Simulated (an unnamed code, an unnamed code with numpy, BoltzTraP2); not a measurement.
# Carriers in BN, part 3 of 4

How do electrons and holes move in BN? Find the band edges, their curvature and the transport coefficients against doping.

unnamed code; DFT PBE, scalar-relativistic, plane waves, PAW.

So far, gap on the ground-state mesh (eV): step 2 (a first look on a coarse mesh) 5.21; step 3 (relaxing cell and atoms, k-mesh 12×12×6, smearing width 0.02 eV) 5.23; step 6 (k-mesh 12×12×6, smearing width 0.01 eV, other band count) 5.23.

## Step 7: Transport from the interpolated bands

The bands are interpolated by star functions and summed on a fine mesh. With rigid bands and one relaxation time τ, the Seebeck coefficient is free of τ and the conductivities scale with it.

This step: DFT PBE, scalar-relativistic, plane waves, PAW (unnamed code with numpy post-processing).

This step gave:

```yaml
hole_density_of_states_mass_at_300_k: 1.55 m_e, all valleys
electron_density_of_states_mass_at_300_k: 0.696 m_e, all valleys; rough where light
gap_used: 5.227 eV
```

Rigid bands, constant relaxation time; rows that the mesh does not resolve are left out; y agrees with x. Transport, by row, the first 40 of 48 rows:

```
T (K)  doping (cm^-3, + holes)  mu - E_VBM (eV)  S x (uV/K)  S z (uV/K)  sigma/tau x (1/(Ω m s))  sigma/tau z (1/(Ω m s))  kappa_e/tau x (W/(m K s))  kappa_e/tau z (W/(m K s))  S² sigma/tau x (W/(m K² s))  S² sigma/tau z (W/(m K² s))  R_H, B along z (cm³/C)  Lorenz number (1e-8 V²/K²)  conductivity mass (m_e)  minority/majority carriers  mean S with tau ~ 1/DOS (uV/K)
  300                 -1.00e21            5.733       -21.4         -23                  4.99e19                  8.41e19                    3.63e14                    6.11e14                      2.29e10                      4.44e10                -0.00623                        2.42                     0.46                    2.40e-98                           -12.9
  300                 -3.00e20            5.458       -46.2       -46.7                  1.57e19                  2.64e19                    1.11e14                    1.87e14                      3.35e10                      5.76e10                 -0.0208                        2.35                    0.439                    3.30e-93                           -30.8
  300                 -1.00e20            5.335       -89.7       -90.2                  5.39e18                  8.98e18                    3.53e13                    5.90e13                      4.34e10                      7.32e10                 -0.0623                        2.19                    0.428                    1.10e-90                           -62.8
  300                 -3.00e19            5.264      -166.3      -165.8                  1.63e18                  2.72e18                    9.70e12                    1.63e13                      4.52e10                      7.50e10                  -0.208                        1.99                    0.423                    5.90e-89                            -128
  300                 -1.00e19            5.224      -251.9      -250.8                  5.44e17                  9.11e17                    3.08e12                    5.21e12                      3.45e10                      5.73e10                  -0.624                         1.9                    0.423                    8.50e-88                          -208.4
  300                 -3.00e18            5.188      -352.2      -350.8                  1.63e17                  2.74e17                    9.07e11                    1.53e12                      2.02e10                      3.37e10                   -2.08                        1.86                    0.423                    1.10e-86                          -306.6
  300                 -1.00e18            5.159      -445.9      -444.3                  5.43e16                  9.13e16                    3.01e11                    5.09e11                      1.08e10                      1.80e10                   -6.25                        1.85                    0.423                    1.10e-85                          -399.7
  300                 -1.00e17            5.098      -643.9      -642.2                  5.43e15                  9.14e15                    3.00e10                    5.08e10                       2.25e9                       3.77e9                   -62.5                        1.85                    0.423                    1.10e-83                          -597.4
  300                  1.00e17           0.1599       746.7       745.3                  3.37e15                  2.17e15                    1.86e10                    1.21e10                       1.88e9                       1.21e9                    90.1                        1.84                    0.949                    1.10e-83                           702.3
  300                  1.00e18           0.1002       548.4         547                  3.37e16                  2.17e16                    1.86e11                    1.21e11                      1.01e10                       6.50e9                    9.01                        1.85                    0.949                    1.10e-85                           504.1
  300                  3.00e18           0.0714         454       452.7                  1.01e17                  6.52e16                    5.60e11                    3.63e11                      2.08e10                      1.34e10                       3                        1.85                    0.949                    1.20e-86                           409.9
  300                  1.00e19           0.0389       351.3         350                  3.37e17                  2.17e17                    1.88e12                    1.22e12                      4.16e10                      2.66e10                     0.9                        1.86                    0.949                    1.00e-87                           307.7
  300                  3.00e19           0.0067       259.5       258.5                  1.01e18                  6.51e17                    5.75e12                    3.72e12                      6.81e10                      4.35e10                   0.299                         1.9                    0.948                    9.70e-89                           217.6
  300                  1.00e20          -0.0374       165.7       165.2                  3.37e18                  2.16e18                    2.02e13                    1.30e13                      9.25e10                      5.90e10                  0.0889                           2                     0.95                    5.30e-90                           128.7
  300                  3.00e20          -0.1005        95.6        95.6                  1.01e19                  6.44e18                    6.53e13                    4.22e13                      9.20e10                      5.88e10                  0.0288                        2.17                    0.954                    1.50e-91                            68.1
  300                  1.00e21          -0.2329        44.4        53.1                  3.26e19                  2.14e19                    2.30e14                    1.63e14                      6.43e10                      6.05e10                 0.00783                         2.4                    0.976                    2.70e-94                            24.4
  600                 -1.00e21            5.729       -42.6       -42.5                  4.98e19                  8.39e19                    7.05e14                    1.19e15                      9.04e10                      1.52e11                -0.00622                        2.36                    0.461                    1.00e-49                           -25.5
  600                 -3.00e20            5.449       -88.3       -88.7                  1.56e19                  2.63e19                    2.06e14                    3.45e14                      1.22e11                      2.07e11                 -0.0208                        2.19                    0.441                    7.70e-47                           -60.9
  600                 -1.00e20            5.316      -154.9      -155.5                  5.32e18                  8.91e18                    6.43e13                    1.08e14                      1.28e11                      2.15e11                 -0.0623                        2.02                    0.432                    3.00e-45                          -118.1
  600                 -3.00e19            5.224      -246.6        -247                  1.61e18                  2.69e18                    1.84e13                    3.09e13                      9.80e10                      1.64e11                  -0.208                        1.91                    0.429                    6.00e-44                          -203.8
  600                 -1.00e19            5.159      -337.7      -337.9                  5.38e17                  9.00e17                    6.01e12                    1.01e13                      6.13e10                      1.03e11                  -0.623                        1.87                    0.428                    6.40e-43                          -292.6
  600                 -3.00e18            5.093      -440.2      -440.3                  1.62e17                  2.70e17                    1.79e12                    3.02e12                      3.13e10                      5.24e10                   -2.08                        1.85                    0.428                    7.50e-42                          -394.2
  600                 -1.00e18            5.035      -534.5      -534.5                  5.38e16                  9.00e16                    5.95e11                    1.00e12                      1.54e10                      2.57e10                   -6.24                        1.85                    0.428                    6.90e-41                          -488.2
  600                 -1.00e17            4.916      -732.7      -732.8                  5.38e15                  9.01e15                    5.95e10                    1.00e11                       2.89e9                       4.84e9                   -62.4                        1.85                    0.428                    7.00e-39                          -686.4
  600                  1.00e17           0.3732       835.7       839.9                  3.34e15                  2.16e15                    3.69e10                    2.65e10                       2.33e9                       1.53e9                    86.4                        1.89                    0.955                    7.00e-39                           789.7
  600                  1.00e18            0.254       637.3       641.6                  3.34e16                  2.16e16                    3.69e11                    2.65e11                      1.36e10                       8.91e9                    8.64                        1.89                    0.955                    6.90e-41                           591.3
  600                  3.00e18           0.1969       542.8         547                  1.00e17                  6.49e16                    1.11e12                    7.96e11                      2.95e10                      1.94e10                    2.88                        1.89                    0.955                    7.70e-42                           496.8
  600                  1.00e19           0.1338       439.4       443.8                  3.34e17                  2.16e17                    3.70e12                    2.66e12                      6.45e10                      4.26e10                   0.863                         1.9                    0.955                    6.80e-43                           393.7
  600                  3.00e19           0.0743       345.8       350.4                  1.00e18                  6.49e17                    1.12e13                    8.05e12                      1.20e11                      7.97e10                   0.287                        1.91                    0.956                    7.20e-44                           300.8
  600                  1.00e20           0.0027       245.9       251.4                  3.34e18                  2.16e18                    3.80e13                    2.75e13                      2.02e11                      1.37e11                  0.0854                        1.95                    0.957                    5.40e-45                           202.8
  600                  3.00e20          -0.0797       161.5       169.5                  9.94e18                  6.50e18                    1.19e14                    8.81e13                      2.59e11                      1.87e11                  0.0278                        2.06                    0.961                    3.60e-46                           122.6
  600                  1.00e21          -0.2221        87.9       105.9                  3.20e19                  2.26e19                    4.26e14                    3.33e14                      2.47e11                      2.53e11                 0.00771                        2.28                    0.977                    7.00e-48                            55.3
  900                 -1.00e21            5.722       -62.9       -62.7                  4.96e19                  8.35e19                    1.02e15                    1.71e15                      1.96e11                      3.29e11                -0.00623                        2.28                    0.463                    2.30e-33                           -38.5
  900                 -3.00e20            5.433      -123.7        -124                  1.55e19                  2.61e19                    2.91e14                    4.88e14                      2.37e11                      4.01e11                 -0.0208                        2.08                    0.444                    3.20e-31                           -89.2
  900                 -1.00e20            5.283      -200.6      -201.2                  5.26e18                  8.82e18                    9.21e13                    1.55e14                      2.12e11                      3.57e11                 -0.0623                        1.95                    0.437                    6.60e-30                          -159.5
  900                 -3.00e19            5.166      -297.3      -297.9                  1.59e18                  2.66e18                    2.69e13                    4.51e13                      1.40e11                      2.36e11                  -0.208                        1.88                    0.434                    1.00e-28                          -252.6
  900                 -1.00e19            5.073      -389.9      -390.4                  5.30e17                  8.89e17                    8.87e12                    1.49e13                      8.07e10                      1.35e11                  -0.623                        1.86                    0.434                    9.90e-28                          -343.9
  900                 -3.00e18            4.978      -492.9      -493.4                  1.59e17                  2.67e17                    2.65e12                    4.46e12                      3.87e10                      6.49e10                   -2.08                        1.85                    0.433                    1.10e-26                          -446.5
  900                 -1.00e18            4.892      -587.4      -587.9                  5.31e16                  8.89e16                    8.82e11                    1.48e12                      1.83e10                      3.07e10                   -6.23                        1.85                    0.433                    1.00e-25                          -540.8
  900                 -1.00e17            4.713      -785.7      -786.2                  5.31e15                  8.89e15                    8.82e10                    1.48e11                       3.28e9                       5.50e9                   -62.3                        1.85                    0.433                    1.00e-23                          -739.1
```

Mean of the diagonal. The Seebeck coefficient by p-type doping:

```
p-type doping (cm^-3)  300 K (μV/K)  600 K (μV/K)  900 K (μV/K)
               1.0e17           746           837           894
               1.0e18           548           639           696
               3.0e18           454           544           601
               1.0e19           351           441           498
               3.0e19           259           347           404
               1.0e20           166           248           303
               3.0e20          95.6           164           215
               1.0e21          47.3          93.9           133
```

The density of states by energy, zero at the valence-band maximum; read off at these points:

```
energy (eV)  density of states (states/eV/cell)
      -1.50                                0.79
      -1.25                               0.625
      -1.00                               0.494
      -0.75                               0.406
      -0.50                               0.295
      -0.25                               0.159
       0.00                              0.0215
       0.25                                   0
       0.50                                   0
       0.75                                   0
       1.00                                   0
       1.25                                   0
       1.50                                   0
       1.75                                   0
       2.00                                   0
       2.25                                   0
       2.50                                   0
       2.75                                   0
       3.00                                   0
       3.25                                   0
       3.50                                   0
       3.75                                   0
       4.00                                   0
       4.25                                   0
       4.50                                   0
       4.75                                   0
       5.00                                   0
       5.25                              0.0135
       5.50                               0.053
       5.75                              0.0760
       6.00                               0.097
       6.25                               0.125
       6.50                               0.352
```

Settings: bands on 24×24×12 points, 2650 star functions (5 a point), sums on 135×135×72; no shift of the gap.

The thermal density-of-states mass of electrons, 0.70 mₑ, agrees with 0.69 mₑ from the curvature and the valley count.

Measured cost of this study's runs, whether or not they are used above (BN, 4 atoms), all on 2 threads of Arm Neoverse V2, shared host:

| program | run | level | k-mesh | cutoff | dense mesh | runs | wall time |
| --- | --- | --- | --- | --- | --- | --- | --- |
| unnamed code | SCF | PBE | 9×9×4 to 12×12×6 | 420 eV to 1240 eV | – | 4 | 0.56 to 6.2 s each |
| unnamed code | cell relaxation | PBE | 12×12×6 | 420 eV | – | 2 | 3.5 to 4.8 s each |
| unnamed code | SCF, dense-mesh levels and bands, from a saved state | PBE | 12×12×6 | 420 eV to 1240 eV | 24×24×12 | 2 | 6.4 to 31 s each |
| unnamed code | SCF and states at listed k-points, from a saved state | PBE | 12×12×6 | 420 eV to 1240 eV | – | 2 | 2.8 to 12 s each |
| BoltzTraP2 | BoltzTraP2 interpolation and integration | PBE | – | – | 24×24×12 | 2 | 6.7 to 7.2 s each |
| unnamed code | relaxation of atoms and states at listed k-points | PBE | 9×9×4 | 420 eV | – | 6 | 1.5 to 4.5 s each |
| unnamed code | DFPT phonons | PBE | 12×12×6 | 420 eV | – | 1 | 35 s |
| unnamed code | SCF | r2SCAN | 12×12×6 | 500 eV | – | 2 | 2.5 to 2.9 s each |
| unnamed code | SCF, dense-mesh levels and bands, from a saved state | r2SCAN | 12×12×6 | 500 eV | 24×24×12 | 1 | 12 s |
| unnamed code | SCF and states at listed k-points, from a saved state | r2SCAN | 12×12×6 | 500 eV | – | 1 | 4.9 s |
| BoltzTraP2 | BoltzTraP2 interpolation and integration | r2SCAN | – | – | 24×24×12 | 1 | 7.5 s |

(Part 3 of 4 ends here.)

[Launcher and loader lines and one remark on files are left out of these logs.]

[Logs are printed without paths, hosts, clocks, repeated set-up lines and the standing remarks that a program may print on its own settings, such as how far it seeks lower states.]

[Hosts, paths, dates, database ids (printed as entryN), source tags and the programs' standing remarks are cut or masked in the printed files.]
